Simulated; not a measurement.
# SnO2 (Cassiterite, P4_2/mnm): from the cell to its phonons, part 2 of 2

Aim: the vibrations of SnO2 (Cassiterite, P4_2/mnm), their spectra, and whether the structure is stable.

DFT PBE, scalar-relativistic, plane waves, PAW.

So far. Step 4 (Relaxing to small forces for the phonons): The largest force component left is 0.81 meV/Å and the pressure is 0.000 GPa, within the tolerances set. The cell now holds 12.58 Å³/atom. The relaxed cell has a = 4.827, c = 3.238 Å (conventional setting).

## 5. Modes at Γ

The zone centre is the only wavevector solved here; it holds the modes that light can see, as far as symmetry allows. No field response is asked.

input.yaml reads:

```yaml
crystal:
  lattice:
    - [4.8273977912, 0.0, 0.0]
    - [0.0, 4.8273977912, 0.0]
    - [0.0, 0.0, 3.2382126234]
  atoms:
    - { symbol: Sn, position: [0.0, 0.0, 0.0] }
    - { symbol: Sn, position: [0.5, 0.5, 0.5] }
    - { symbol: O, position: [0.3065711039, 0.3065711039, 0.0] }
    - { symbol: O, position: [0.1934288961, 0.8065711039, 0.5] }
    - { symbol: O, position: [0.6934288961, 0.6934288961, 0.0] }
    - { symbol: O, position: [0.8065711039, 0.1934288961, 0.5] }
kpoints:
  mp_grid: { grid: [6, 6, 8] }
hamiltonian:
  xc: pbe
scf:
  occupations: { method: fixed }
output:
  eigenvalues: true
phonons:
  method: dfpt
```

Started as:

```console
$ dft run input.yaml --threads 4 --pin off --max-ram 14336MiB --backend cpu --events-out ev --progress --plain --runs-dir out
```

Numbers of over 12 decimals in the logs are rounded to 6 here.

Output:

```text
zone centre: on kpoints.mp_grid the ground state, and the responses unless they are solved on pairs of k-points, stand on 100 of the mesh's 288 k-points, reduced under 2 symmetry operations, with k and −k counted as one. Each operation leaves every solved displacement unchanged or reverses it
[...]
Crystal: 6 atoms, lattice volume = 75.463 Å³
Basis set: ecut = 420 eV, 1495 PW (Γ), exchange–correlation on 72×72×48 points (8 copies of the dense FFT grid, shifted against one another)
Bands: 32, of which v1, the nominal top of the filled ones, is band 26 counted from 1 (25 counted from 0)
Symmetry: 16 space group operations
k-points: 100 of 288 (irreducible under 2 space group operations, time reversal used)
[...]
SCF iter   1: F=—  HF=-14317.966707 eV  |F-HF|=—  |Δ(HF+E_count)|=         —  Δρ=1.30e-3  dr2=5.72e-4  ethr=1.77e-3  ⟨swp⟩=4.4  Hψ=12044  notcnv=0  defer=400
[...]
SCF iter   8: F=-14317.969236 eV  HF=-14317.969236 eV  |F-HF|=1.27e-11  |Δ(HF+E_count)|=  4.93e-10  Δρ=1.09e-7  dr2=8.46e-12  ethr=1.00e-12  ⟨swp⟩=12.7  Hψ=21188  notcnv=0
SCF 1 converged in 8 iterations: F = -14317.969236 eV  dr2 = 8.46e-12
[...]
DFPT response loops at Γ: preconditioner auto → Resta (q_TF=auto, 2.564 Å⁻¹)  ε∞=9.4 (no band partly filled); β = 1.00, the filter's whole step (`scf.mixing.beta` (0.50) is not read by the response loops at its default; to damp them type it under 1.00, their step now; it binds the ground state too); Broyden in place of MSR1
SCF converged after 8 iterations
Free energy (F): -14317.969236 eV
[...]
Internal energy: -14317.969236 eV  (E = F + TS)
E sigma→0 (E₀):  -14317.969236 eV
Fermi energy:    8.741827 eV
[...]
--- Band table (eV; the first three rows and the last of 100) ---
  k-point 0: bands = [... 22 lower, 7.4923, 8.0058, 8.0058, 8.7418, 9.4221, 14.4465, 14.8209, 14.8209, ... 2 higher]
  k-point 1: bands = [... 22 lower, 6.9580, 8.0293, 8.0293, 8.6239, 10.4342, 14.7232, 15.4434, 15.4434, ... 2 higher]
  k-point 2: bands = [... 22 lower, 6.2264, 7.9346, 7.9346, 8.2888, 12.0179, 15.1084, 16.8187, 16.8187, ... 2 higher]
  k-point 99: bands = [... 22 lower, 7.8276, 7.8276, 7.9642, 7.9642, 13.1053, 13.1053, 17.3683, 17.3683, ... 2 higher]
--- Phonons (Γ-DFPT): 4 representative perturbations + reference, on 100 of 288 k-points (Σ response iterations 12) ---
  k mesh reduced under 2 symmetry operations, with k and −k counted as one. Each operation leaves every solved displacement unchanged or reverses it
  ASR residual: 2.962e-5 → 0.000e0 eV/Å²; symmetrization residual: 2.550e-6 eV/Å²
  ASR residual per site (eV/Å²): 2.96e-5 2.96e-5 2.59e-5 2.59e-5 2.59e-5 2.59e-5
  Γ frequencies (cm⁻¹): 0.00 0.00 0.00 110.12 141.02 219.87 219.87 260.29 260.29 340.39 429.62 437.12 437.12 526.25 547.66 547.66 583.26 706.11
  non-analytic LO–TO correction: not included (Born effective charges unavailable; polar crystals: no LO–TO splitting at Γ)
```

Run time: 35 s. Hardware: 4 threads of Arm Neoverse V1, shared host; peak memory 1.1 GiB.

Reading the cycles: dr2 is the Hartree energy of the density residual (eV), the measure of convergence; HF is the Harris–Foulkes estimate of the energy, which meets the free energy F at convergence.

Numbers from this step:

```yaml
sum_rule_residual_before_enforcement: 2.96e-5 eV/Å²
point_group: 4/mmm
highest_optical_mode_at_the_zone_centre_no_lo_to_term: 706.1 cm⁻¹
lowest_optical_zone_centre_mode: 110.1 cm⁻¹
```

Without the LO-TO term. Patterns of degenerate modes are one choice out of their space. The modes at Γ (shares of kinetic energy by element, %):

```tsv
mode	frequency (cm⁻¹)	symmetry	Sn %	O %
1	0.0	acoustic	79	21
2	0.0	acoustic	79	21
3	0.0	acoustic	79	21
4	110.1	B1g	0	100
5	141.0	B1u	92	8
6	219.9	Eu	20	80
7	219.9	Eu	20	80
8	260.3	Eu	93	7
9	260.3	Eu	93	7
10	340.4	A2g	0	100
11	429.6	A2u	21	79
12	437.1	Eg	0	100
13	437.1	Eg	0	100
14	526.2	B1u	8	92
15	547.7	Eu	8	92
16	547.7	Eu	8	92
17	583.3	A1g	0	100
18	706.1	B2g	0	100
```

Displacements in mode 4 (110.1 cm⁻¹), the largest set to 1:
```
Sn1  0.00  0.00  0.00
Sn2  0.00  0.00  0.00
O3   1.00 -1.00  0.00
O4  -1.00 -1.00  0.00
O5  -1.00  1.00  0.00
O6   1.00  1.00  0.00
```

Displacements in mode 17 (583.3 cm⁻¹), the largest set to 1:
```
Sn1  0.00  0.00  0.00
Sn2  0.00  0.00  0.00
O3  -1.00 -1.00  0.00
O4   1.00 -1.00  0.00
O5   1.00  1.00  0.00
O6  -1.00  1.00  0.00
```

Before it was imposed, the acoustic sum rule was missed by 3.0e-5 eV/Å². Small misses are needed for a sound result but don't prove that mesh and cutoff are converged. The lowest optical mode is real, 110 cm⁻¹.

## 6. Results

- space group after relaxation (within 0.01 Å): P4_2/mnm
- volume per atom: 12.6 Å³
- gap on the k-mesh: 0.680 eV
- highest optical mode at the zone centre (no LO-TO term): 706 cm⁻¹
- lowest optical zone-centre mode: 110 cm⁻¹
- imaginary modes at Γ (the only wavevector solved): none

In words: The structure is stable against zone-centre distortions, since no mode there is imaginary; other wavevectors were not solved, so zone-boundary instabilities are untested. Without the field, the optical modes at Γ span 110 to 706 cm⁻¹. No dispersion was computed. The highest mode in this list at Γ, 706.1 cm⁻¹, is mostly motion of O (100 % of the kinetic energy). Spin-orbit coupling is left out, which can matter for the heavy elements here. These are harmonic frequencies at zero temperature: anharmonic shifts, linewidths and thermal expansion are left out.

Calculation against experiment:

| quantity | measured | PBE, PAW |
| --- | --- | --- |
| lattice constant a (Å) | 4.7374 | 4.827 (+1.9 %) |
| lattice constant c (Å) | 3.1864 | 3.238 (+1.6 %) |
| band gap (least gap) (eV) | 3.6 | 0.68 (-2.92 eV) |
| Raman mode, Eg (cm⁻¹) | 478 | 437 (-8.6 %) |
| Raman mode, B2g (cm⁻¹) | 776 | 706 (-9.0 %) |

Measured values from arxiv:1804.02786 (2018), pmc:11656248 (2024) and arxiv:1112.1813 (2011).

Verdict: The lattice constant a is off by +1.9 %: a clear miss. The lattice constant c is off by +1.6 %: fair agreement. The band gap is off by -2.92 eV. Local and semilocal functionals usually give gaps below the measured ones. Spin-orbit coupling, left out here, can change the gap with such heavy elements. Zero-point and thermal motion shift the measured gap. The Raman mode is off by -8.6 %: a clear miss. The Raman mode is off by -9.0 %: a clear miss. The grades are ours: good and fair within 0.7 and 1.5 % for the lattice constant a, 0.8 and 2 % for the lattice constant c and 3 and 7 % for the Raman mode. For lattice constants and Raman mode the calculation has a static lattice, without zero-point motion or thermal expansion. As a rule both would widen the computed cell, so the excess over experiment is if anything larger than shown.

[Logs are printed without paths, hosts, clocks, repeated set-up lines and the standing remarks that a program may print on its own settings, such as how far it seeks lower states.]

[Hosts, paths, dates, database ids (printed as entryN), source tags and the programs' standing remarks are cut or masked in the printed files.]
